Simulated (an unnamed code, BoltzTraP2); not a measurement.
# RbErSe2: deformation potentials from strained cells

Wanted: volume and shear deformation potentials of RbErSe2, with elastic constants from the same runs.

Calculated with the unnamed code; DFT PBEsol+U, scalar-relativistic, plane waves, PAW.

In doubt: a part-filled 4f shell, where there is one, can sit in one of many states, so energies may not be the lowest and differences between runs may mislead; derivatives with an open 4f shell can jump between states (steps 2, 4, 5, 6, 7), which bears on forces and vibrations; warnings of the run leave room for a lower electronic state (step 6), so energies may not be the lowest and differences between runs may mislead.

## Step 1: Set-up

The structure is trigonal, space group R-3m (No. 166). The conventional cell has a = 4.154 Å, b = 4.154 Å, c = 23.576 Å, α = 90.00°, β = 90.00°, γ = 120.00°. Rb has 6 Se at 3.38 Å nearest. Er has 6 Se at 2.85 Å nearest. Se has 3 Er at 2.85 Å and 3 Rb at 3.38 Å nearest. Farther neighbours and most contacts between anions are not listed.

## Step 2: Run at the given cell

The cell keeps its given size, so that the results do not carry the functional's error in volume. The ions relax in it.

input.yaml

```yaml
crystal:
  lattice:
    - [2.07705, 1.199185, 7.858667]
    - [-2.07705, 1.199185, 7.858667]
    - [0.0, -2.398371, 7.858667]
  atoms:
    - { symbol: Rb, position: [1.0, 0.0, 0.0] }
    - { symbol: Er, position: [0.5, 0.5, 0.5], spin: 3.28 }
    - { symbol: Se, position: [0.2322, 0.2322, 0.2322] }
    - { symbol: Se, position: [0.7678, 0.7678, 0.7678] }
kpoints:
  mp_grid: { grid: [9, 9, 9] }
hamiltonian:
  xc: pbesol
  hubbard: { sites: [{ species: Er, l: f, u_eff: 6.0 }] }
scf:
  occupations: { method: gaussian, width: 0.02 }
output:
  forces: true
  stress: true
  eigenvalues: true
  populations: true
magnetization:
  spin_polarized: true
relax:
  adjacent_minimum: "off"
  f_tol: 0.001
  max_steps: 60
```

Started as:

```console
$ dft run input.yaml --threads 2 --pin off --max-ram 5120MiB --backend cpu --events-out ev --progress --plain --runs-dir out
```

Numbers of over 12 decimals in the logs are rounded to 6 here.

The program printed:

```text
[...]
- { symbol: Er, position: [0.5, 0.5, 0.500000] }
    - { symbol: Se, position: [0.231462, 0.231462, 0.231462] }
    - { symbol: Se, position: [0.768538, 0.768538, 0.768538] }
--- Löwdin populations: 4 sites ---
  site symbol       q [e]    m [muB]
     0     Rb      8.2144     0.0011
     1     Er     21.6987     2.9701
     2     Se     16.4577     0.0031
     3     Se     16.4577     0.0031
  spilling = 0.002722 (of n_electrons = 63.000000)
[key lines of the parts left out:]
SCF converged after 8 iterations
Magnetization: 3.0000 μB (33.0000 up, 30.0000 down)
Free energy (F): -26044.764382 eV
Fermi energy:    8.276409 eV
P = ⅓ Tr σ = -0.3677 GPa (-3.677 kbar)
```

Elapsed: 98 s, on 2 threads of Intel Xeon Platinum 8488C (Sapphire Rapids), shared host; peak memory 1.1 GiB.

Step by step:

```csv
step,energy less that of the first step (eV),largest force component (eV/Å)
1,0.0000,0.1308
2,-0.0004,0.1200
3,-0.0023,0.0004
4,-0.0023,0.0003
```

Forces are held to the 12 operations that the run works with; a distortion that breaks them can't arise in this run.

The atoms that moved most (Å):

```csv
atom,dx,dy,dz,length
Se4,0.000,0.000,0.017,0.017
Se3,0.000,0.000,-0.017,0.017
```

The relaxed structure:

```xyz
4
Lattice="2.0770 1.1992 7.8587 -2.0770 1.1992 7.8587 0.0000 -2.3984 7.8587" Properties=species:S:1:pos:R:3 pbc="T T T"
Rb    2.0770    1.1992    7.8587
Er    0.0000    0.0000   11.7880
Se    0.0000    0.0000    5.4570
Se    0.0000    0.0000   18.1190
```

This step gave:

* free energy: -26044.7644 eV
* magnetization: 3.000 μB
* absolute magnetization: 3.034 μB
* site moments: 1.48e-4, 2.986, -0.005452, -0.005452 μB
* pressure: -0.3677 GPa
* energy per atom: -6511.1911 eV
* volume per atom: 29.36 Å³
* gap by spin: 1.751, 1.085 eV
* VBM k: 0, 0, 0
* CBM k: 0, 0.1111, -0.4444
* gap on the ground-state mesh: 1.085 eV
* direct gap on the ground-state mesh: 1.212 eV

The relaxation ends 0.6 meV an atom lower, with a largest force component of 3.1e-4 eV/Å.

## Step 3: Curvature at the band edges

Central differences along 13 directions give the curvature at each extremum. Two step lengths are used, which the caption names.

input.yaml

```yaml
crystal:
  lattice:
    - [2.0770499625, 1.1991851883, 7.8586670254]
    - [-2.0770499625, 1.1991851883, 7.8586670254]
    - [0.0, -2.3983708766, 7.8586669491]
  atoms:
    - { symbol: Rb, position: [1.0, 0.0, 0.0] }
    - { symbol: Er, position: [0.5, 0.5, 0.5], spin: 3.28 }
    - { symbol: Se, position: [0.2314624492, 0.2314624492, 0.2314624492] }
    - { symbol: Se, position: [0.7685375508, 0.7685375508, 0.7685375508] }
kpoints:
  mp_grid: { grid: [9, 9, 9] }
hamiltonian:
  xc: pbesol
  hubbard: { sites: [{ species: Er, l: f, u_eff: 6.0 }] }
scf:
  occupations: { method: gaussian, width: 0.01 }
  n_extra_bands: 10
output:
  eigenvalues: true
  populations: true
  eigenstates:
    kpoints:
      - [0.0, 0.0, -0.5]
      - [0.002644582, -0.002644582, -0.5]
      - [0.00152685, 0.00152685, -0.503053701]
      - [0.010005966, 0.010005966, -0.489994034]
      - [0.002949648, -0.000790356, -0.502159292]
      - [0.000790356, -0.002949648, -0.497840708]
      - [0.008945288, 0.005205284, -0.492924714]
      - [-0.005205284, -0.008945288, -0.507075286]
      [... 204 more points cut here ...]
magnetization:
  spin_polarized: true
checkpoint:
  read: start.run
  write: ck
  compress: false
  write_wavefunctions: false
  write_every: 100000
```

The program printed:

```text
[...]
k-point 84 ↓: bands = [... 28 lower, 7.1526, 7.4838, 8.8824, 8.9388, 8.9394, 10.6685, 11.2273, 11.3416, ... 6 higher]
Occupation matrices written to <dir>
--- Löwdin populations: 4 sites ---
  site symbol       q [e]    m [muB]
     0     Rb      8.2144     0.0011
     1     Er     21.6987     2.9701
     2     Se     16.4577     0.0031
     3     Se     16.4577     0.0031
  spilling = 0.002722 (of n_electrons = 63.000000)
[key lines of the parts left out:]
SCF converged after 3 iterations
Magnetization: 3.0000 μB (33.0000 up, 30.0000 down)
Free energy (F): -26044.764388 eV
Fermi energy:    8.276715 eV
```

Elapsed: 2.1 min, on 2 threads; peak memory 2.8 GiB; 4.1 min of CPU time.

Numbers from this step:

```
gap                             : 1.082 eV
least direct gap at the extrema : 1.212 eV
```

Principal masses from central differences at 0.008 and 0.03 1/Å; none where several bands meet, where no mass tensor could be fitted or where the gap at the point is too small for a parabola; further search points (duplicates, points on the flank of a listed extremum, points without a mass tensor) are left out. Band extrema:

```csv
band,point,k1,k2,k3,valleys in the zone,degeneracy,E - E_VBM (eV),direct gap there (eV),m1 (m_e),m2 (m_e),m3 (m_e),DOS mass of one valley (m_e),conductivity mass (m_e),non-parabolicity (1/eV)
conduction,L,0,0,-0.5,3,1,1.082,2.031,12.5,35.2,36.7,25.3,22.1,-
conduction,T,-0.5,-0.5,-0.5,1,1,1.141,1.255,5.43,16.5,16.5,11.4,9.82,-
valence,Γ,0,0,0,1,2,0,1.212,-,-,-,-,-,-
```

The refined gap is 1.082 eV, within a few meV of the value on the ground-state mesh. Spin–orbit coupling is left out, and with these heavy atoms it can move the edges and change the masses.

## Step 4: Strained cell: uniform, +0.5 %

Uniform scaling of the cell gives the volume potentials and the stiffness against it.

The cell differs from the one that the last finished run ended in (a 8.216 → 8.258 Å, b 8.216 → 8.258 Å, c 8.216 → 8.258 Å).

input.yaml

```yaml
crystal:
  lattice:
    - [2.0874352123, 1.2051811143, 7.8979603606]
    - [-2.0874352123, 1.2051811143, 7.8979603606]
    - [0.0, -2.410362731, 7.8979602839]
  atoms:
    - { symbol: Rb, position: [1.0, 0.0, 0.0] }
    - { symbol: Er, position: [0.5, 0.5, 0.5], spin: 3.28 }
    - { symbol: Se, position: [0.2314624492, 0.2314624492, 0.2314624492] }
    - { symbol: Se, position: [0.7685375508, 0.7685375508, 0.7685375508] }
kpoints:
  mp_grid: { grid: [6, 6, 6] }
hamiltonian:
  xc: pbesol
  hubbard: { sites: [{ species: Er, l: f, u_eff: 6.0 }] }
scf:
  occupations: { method: gaussian, width: 0.01 }
  n_extra_bands: 8
output:
  forces: true
  stress: true
  eigenvalues: true
  populations: true
  eigenstates:
    kpoints:
      - [0.0, 0.0, 0.5]
      - [0.0, 0.5, 0.0]
      - [0.5, 0.0, 0.0]
      - [0.0, -0.334780532, 0.334780532]
      - [-0.334780532, 0.0, 0.334780532]
      - [-0.334780532, 0.334780532, 0.0]
      - [0.5, 0.5, 0.5]
      - [0.0, 0.0, 0.0]
  write_potential: true
  volumetric_format: npy
magnetization:
  spin_polarized: true
relax:
  adjacent_minimum: "off"
  f_tol: 0.002
  max_steps: 30
```

The program printed:

```text
[...]
Crystal: 4 atoms, lattice volume = 119.215 Å³
Basis set: ecut = 420 eV, 2289 PW (Γ), FFT grids on a1−a2, a2, −a2+a3, exchange–correlation on 60×120×60 points (8 copies of the dense FFT grid, shifted against one another)
Bands: 40, of which v1, the nominal top of the filled ones, is band 32 counted from 1 (31 counted from 0)
[...]
- { symbol: Er, position: [0.500000, 0.500000, 0.500000] }
    - { symbol: Se, position: [0.231348, 0.231348, 0.231348] }
    - { symbol: Se, position: [0.768652, 0.768652, 0.768652] }
--- Löwdin populations: 4 sites ---
  site symbol       q [e]    m [muB]
     0     Rb      8.2159    -0.0004
     1     Er     21.6804     2.9713
     2     Se     16.4657     0.0034
     3     Se     16.4657     0.0034
  spilling = 0.002734 (of n_electrons = 63.000000)
[key lines of the parts left out:]
SCF converged after 6 iterations
Magnetization: 3.0000 μB (33.0000 up, 30.0000 down)
Free energy (F): -26044.754828 eV
Fermi energy:    8.084134 eV
P = ⅓ Tr σ = -0.9878 GPa (-9.878 kbar)
```

It took 45 s on 2 threads; peak memory 0.74 GiB.

No atom moved by 0.005 Å in the relaxation.

From the run's Fermi level; bands 1 to 63 are filled; both spin channels merged, filled and empty levels each in order. Levels at the listed points:

```csv
k1,k2,k3,band 61 (eV),band 62 (eV),band 63 (eV),band 64 (eV),band 65 (eV),band 66 (eV)
0,0,0.5,-1.849,-1.537,-1.523,0.5556,0.6025,0.6165
0,0.5,0,-1.849,-1.537,-1.523,0.5556,0.6025,0.6165
0.5,0,0,-1.849,-1.537,-1.523,0.5556,0.6025,0.6165
0,-0.3348,0.3348,-1.94,-1.889,-1.858,0.5586,0.5591,0.6052
-0.3348,0,0.3348,-1.94,-1.889,-1.858,0.5586,0.5591,0.6052
-0.3348,0.3348,0,-1.94,-1.889,-1.858,0.5586,0.5591,0.6052
0.5,0.5,0.5,-0.7949,-0.6647,-0.6647,0.5901,0.7128,0.7128
0,0,0,-0.7004,-0.5555,-0.5555,0.6254,0.7304,0.7304
```

The pressure is -0.99 GPa.

## Step 5: Strained cell: uniform, -0.5 %

The opposite sign, so that central differences cancel the even orders.

The cell differs from the one that the last finished run ended in (a 8.258 → 8.175 Å, b 8.258 → 8.175 Å, c 8.258 → 8.175 Å).

input.yaml: that of step 4 with these lines changed.

```diff
@@ -2,5 +2,5 @@
   lattice:
-    - [2.0874352123, 1.2051811143, 7.8979603606]
-    - [-2.0874352123, 1.2051811143, 7.8979603606]
-    - [0.0, -2.410362731, 7.8979602839]
+    - [2.0666647127, 1.1931892624, 7.8193736903]
+    - [-2.0666647127, 1.1931892624, 7.8193736903]
+    - [0.0, -2.3863790222, 7.8193736144]
   atoms:
```

The program printed:

```text
[...]
Crystal: 4 atoms, lattice volume = 115.692 Å³
Basis set: ecut = 420 eV, 2247 PW (Γ), FFT grids on a1−a2, a2, −a2+a3, exchange–correlation on 60×120×60 points (8 copies of the dense FFT grid, shifted against one another)
Bands: 40, of which v1, the nominal top of the filled ones, is band 32 counted from 1 (31 counted from 0)
[...]
- { symbol: Er, position: [0.5, 0.5, 0.5] }
    - { symbol: Se, position: [0.232170, 0.232170, 0.232170] }
    - { symbol: Se, position: [0.767830, 0.767830, 0.767830] }
--- Löwdin populations: 4 sites ---
  site symbol       q [e]    m [muB]
     0     Rb      8.2134    -0.0003
     1     Er     21.7080     2.9719
     2     Se     16.4538     0.0033
     3     Se     16.4538     0.0033
  spilling = 0.002712 (of n_electrons = 63.000000)
[key lines of the parts left out:]
SCF converged after 6 iterations
Magnetization: 3.0000 μB (33.0000 up, 30.0000 down)
Free energy (F): -26044.764343 eV
Fermi energy:    8.471621 eV
P = ⅓ Tr σ = 0.1548 GPa (1.548 kbar)
```

Elapsed: 44 s, on 2 threads; peak memory 0.75 GiB.

The steps of the relaxation:

```csv
step,energy less that of the first step (eV),largest force component (eV/Å)
1,0.0000,0.1300
2,-0.0001,0.1278
3,-0.0022,0.0000
4,-0.0022,0.0000
```

The run keeps the 12 symmetry operations that it works with, so distortions that break them were not tested.

The atoms that moved most (Å):

```csv
atom,dx,dy,dz,length
Se4,0.000,0.000,-0.017,0.017
Se3,0.000,0.000,0.017,0.017
```

The relaxed structure:

```cif
data_structure
_symmetry_space_group_name_H-M 'P 1'
_symmetry_Int_Tables_number 1
_cell_length_a 8.1754
_cell_length_b 8.1754
_cell_length_c 8.1754
_cell_angle_alpha 29.285
_cell_angle_beta 29.285
_cell_angle_gamma 29.285
_cell_volume 115.69
loop_
_atom_site_label
_atom_site_type_symbol
_atom_site_fract_x
_atom_site_fract_y
_atom_site_fract_z
_atom_site_occupancy
Rb1 Rb 0.00000 0.00000 0.00000 1
Er2 Er 0.50000 0.50000 0.50000 1
Se3 Se 0.23217 0.23217 0.23217 1
Se4 Se 0.76783 0.76783 0.76783 1
```

From the run's Fermi level; bands 1 to 63 are filled; both spin channels merged, filled and empty levels each in order. Levels at the listed points:

```csv
k1,k2,k3,band 61 (eV),band 62 (eV),band 63 (eV),band 64 (eV),band 65 (eV),band 66 (eV)
0,0,0.5,-1.94,-1.581,-1.565,0.5769,0.6302,0.6425
0,0.5,0,-1.94,-1.581,-1.565,0.5769,0.6302,0.6425
0.5,0,0,-1.94,-1.581,-1.565,0.5769,0.6302,0.6425
0,-0.3348,0.3348,-2.032,-1.966,-1.935,0.5794,0.5799,0.6331
-0.3348,0,0.3348,-2.032,-1.966,-1.935,0.5794,0.5799,0.6331
-0.3348,0.3348,0,-2.032,-1.966,-1.935,0.5794,0.5799,0.6331
0.5,0.5,0.5,-0.8373,-0.7013,-0.7013,0.6141,0.7407,0.7407
0,0,0,-0.7297,-0.5768,-0.5768,0.6502,0.7609,0.7609
```

The pressure is 0.15 GPa.

From the first step to the last the energy fell by 0.002 eV, and the largest move was 0.017 Å (Se4 and 1 other atom alike).

## Step 6: Strained cell: along x, +0.5 %

A stretch along x gives the potentials and stresses for that axis.

The cell differs from the one that the last finished run ended in (a 8.175 → 8.219 Å, b 8.175 → 8.219 Å, c 8.175 → 8.216 Å).

input.yaml: that of step 5 with these lines changed.

```diff
@@ -2,5 +2,5 @@
   lattice:
-    - [2.0666647127, 1.1931892624, 7.8193736903]
-    - [-2.0666647127, 1.1931892624, 7.8193736903]
-    - [0.0, -2.3863790222, 7.8193736144]
+    - [2.0874352123, 1.1991851883, 7.8586670254]
+    - [-2.0874352123, 1.1991851883, 7.8586670254]
+    - [0.0, -2.3983708766, 7.8586669491]
   atoms:
```

The program printed:

```text
[...]
Crystal: 4 atoms, lattice volume = 118.032 Å³
Basis set: ecut = 420 eV, 2275 PW (Γ), FFT grids on a1−a2, a2, −a2+a3, exchange–correlation on 60×120×60 points (8 copies of the dense FFT grid, shifted against one another)
Bands: 40, of which v1, the nominal top of the filled ones, is band 32 counted from 1 (31 counted from 0)
[...]
- { symbol: Er, position: [0.500000, 0.500000, 0.500000] }
    - { symbol: Se, position: [0.231757, 0.231757, 0.230939] }
    - { symbol: Se, position: [0.768243, 0.768243, 0.769061] }
--- Löwdin populations: 4 sites ---
  site symbol       q [e]    m [muB]
     0     Rb      8.2150     0.0003
     1     Er     21.6906     2.9692
     2     Se     16.4613     0.0041
     3     Se     16.4613     0.0041
  spilling = 0.002725 (of n_electrons = 63.000000)
[key lines of the parts left out:]
SCF converged after 5 iterations
Magnetization: 3.0000 μB (33.0000 up, 30.0000 down)
Free energy (F): -26044.762317 eV
Fermi energy:    8.195178 eV
P = ⅓ Tr σ = -0.5853 GPa (-5.853 kbar)
```

Elapsed: 7.1 min, on 2 threads; peak memory 1.8 GiB.

No atom moved by 0.005 Å in the relaxation.

From the run's Fermi level; bands 1 to 63 are filled; both spin channels merged, filled and empty levels each in order. Levels at the listed points:

```csv
k1,k2,k3,band 61 (eV),band 62 (eV),band 63 (eV),band 64 (eV),band 65 (eV),band 66 (eV)
0,0,0.5,-1.882,-1.542,-1.518,0.5406,0.6605,0.6667
0,0.5,0,-1.886,-1.515,-1.502,0.5753,0.6325,0.6742
0.5,0,0,-1.886,-1.515,-1.502,0.5753,0.6325,0.6742
0,-0.3348,0.3348,-1.943,-1.896,-1.876,0.5528,0.6413,0.6559
-0.3348,0,0.3348,-1.943,-1.896,-1.876,0.5528,0.6413,0.6559
-0.3348,0.3348,0,-1.97,-1.885,-1.851,0.5526,0.6416,0.6558
0.5,0.5,0.5,-0.6691,-0.6638,-0.655,0.6219,0.6888,0.7375
0,0,0,-0.557,-0.5486,-0.5406,0.6711,0.6935,0.7709
```

## Step 7: Strained cell: along z, +0.5 %

A stretch along z gives the potentials and stresses for that axis.

The cell differs from the one that the last finished run ended in (a 8.219 → 8.254 Å, b 8.219 → 8.254 Å, c 8.216 → 8.254 Å, γ 29.4 → 29.1°).

input.yaml: that of step 6 with these lines changed.

```diff
@@ -2,5 +2,5 @@
   lattice:
-    - [2.0874352123, 1.1991851883, 7.8586670254]
-    - [-2.0874352123, 1.1991851883, 7.8586670254]
-    - [0.0, -2.3983708766, 7.8586669491]
+    - [2.0770499625, 1.1991851883, 7.8979603606]
+    - [-2.0770499625, 1.1991851883, 7.8979603606]
+    - [0.0, -2.3983708766, 7.8979602839]
   atoms:
```

The program printed:

```text
[...]
Crystal: 4 atoms, lattice volume = 118.032 Å³
Basis set: ecut = 420 eV, 2259 PW (Γ), FFT grids on a1−a2, a2, −a2+a3, exchange–correlation on 60×120×60 points (8 copies of the dense FFT grid, shifted against one another)
Bands: 40, of which v1, the nominal top of the filled ones, is band 32 counted from 1 (31 counted from 0)
[...]
- { symbol: Er, position: [0.5, 0.5, 0.5] }
    - { symbol: Se, position: [0.231305, 0.231305, 0.231305] }
    - { symbol: Se, position: [0.768695, 0.768695, 0.768695] }
--- Löwdin populations: 4 sites ---
  site symbol       q [e]    m [muB]
     0     Rb      8.2146     0.0011
     1     Er     21.6942     2.9701
     2     Se     16.4598     0.0031
     3     Se     16.4598     0.0031
  spilling = 0.002725 (of n_electrons = 63.000000)
[key lines of the parts left out:]
SCF converged after 6 iterations
Magnetization: 3.0000 μB (33.0000 up, 30.0000 down)
Free energy (F): -26044.759281 eV
Fermi energy:    8.223678 eV
P = ⅓ Tr σ = -0.5358 GPa (-5.358 kbar)
```

Wall time 35 s (2 threads); peak memory 0.75 GiB; 68 s of CPU time.

Hardly anything moved in the relaxation; the energy changed by under 0.2 meV an atom.

From the run's Fermi level; bands 1 to 63 are filled; both spin channels merged, filled and empty levels each in order. Levels at the listed points:

```csv
k1,k2,k3,band 61 (eV),band 62 (eV),band 63 (eV),band 64 (eV),band 65 (eV),band 66 (eV)
0,0,0.5,-1.915,-1.521,-1.477,0.5346,0.6476,0.6689
0,0.5,0,-1.915,-1.521,-1.477,0.5346,0.6476,0.6689
0.5,0,0,-1.915,-1.521,-1.477,0.5346,0.6476,0.6689
0,-0.3348,0.3348,-1.998,-1.924,-1.908,0.5406,0.6576,0.6577
-0.3348,0,0.3348,-1.998,-1.924,-1.908,0.5406,0.6576,0.6577
-0.3348,0.3348,0,-1.998,-1.924,-1.908,0.5406,0.6576,0.6577
0.5,0.5,0.5,-0.6529,-0.644,-0.644,0.5917,0.6608,0.6608
0,0,0,-0.5423,-0.5346,-0.5346,0.6633,0.6633,0.6888
```

[end of part 1 of 2]

[Launcher and loader lines and one remark on files are left out of these logs.]

[Logs are printed without paths, hosts, clocks, repeated set-up lines and the standing remarks that a program may print on its own settings, such as how far it seeks lower states.]

[Hosts, paths, dates, database ids (printed as entryN), source tags and the programs' standing remarks are cut or masked in the printed files.]
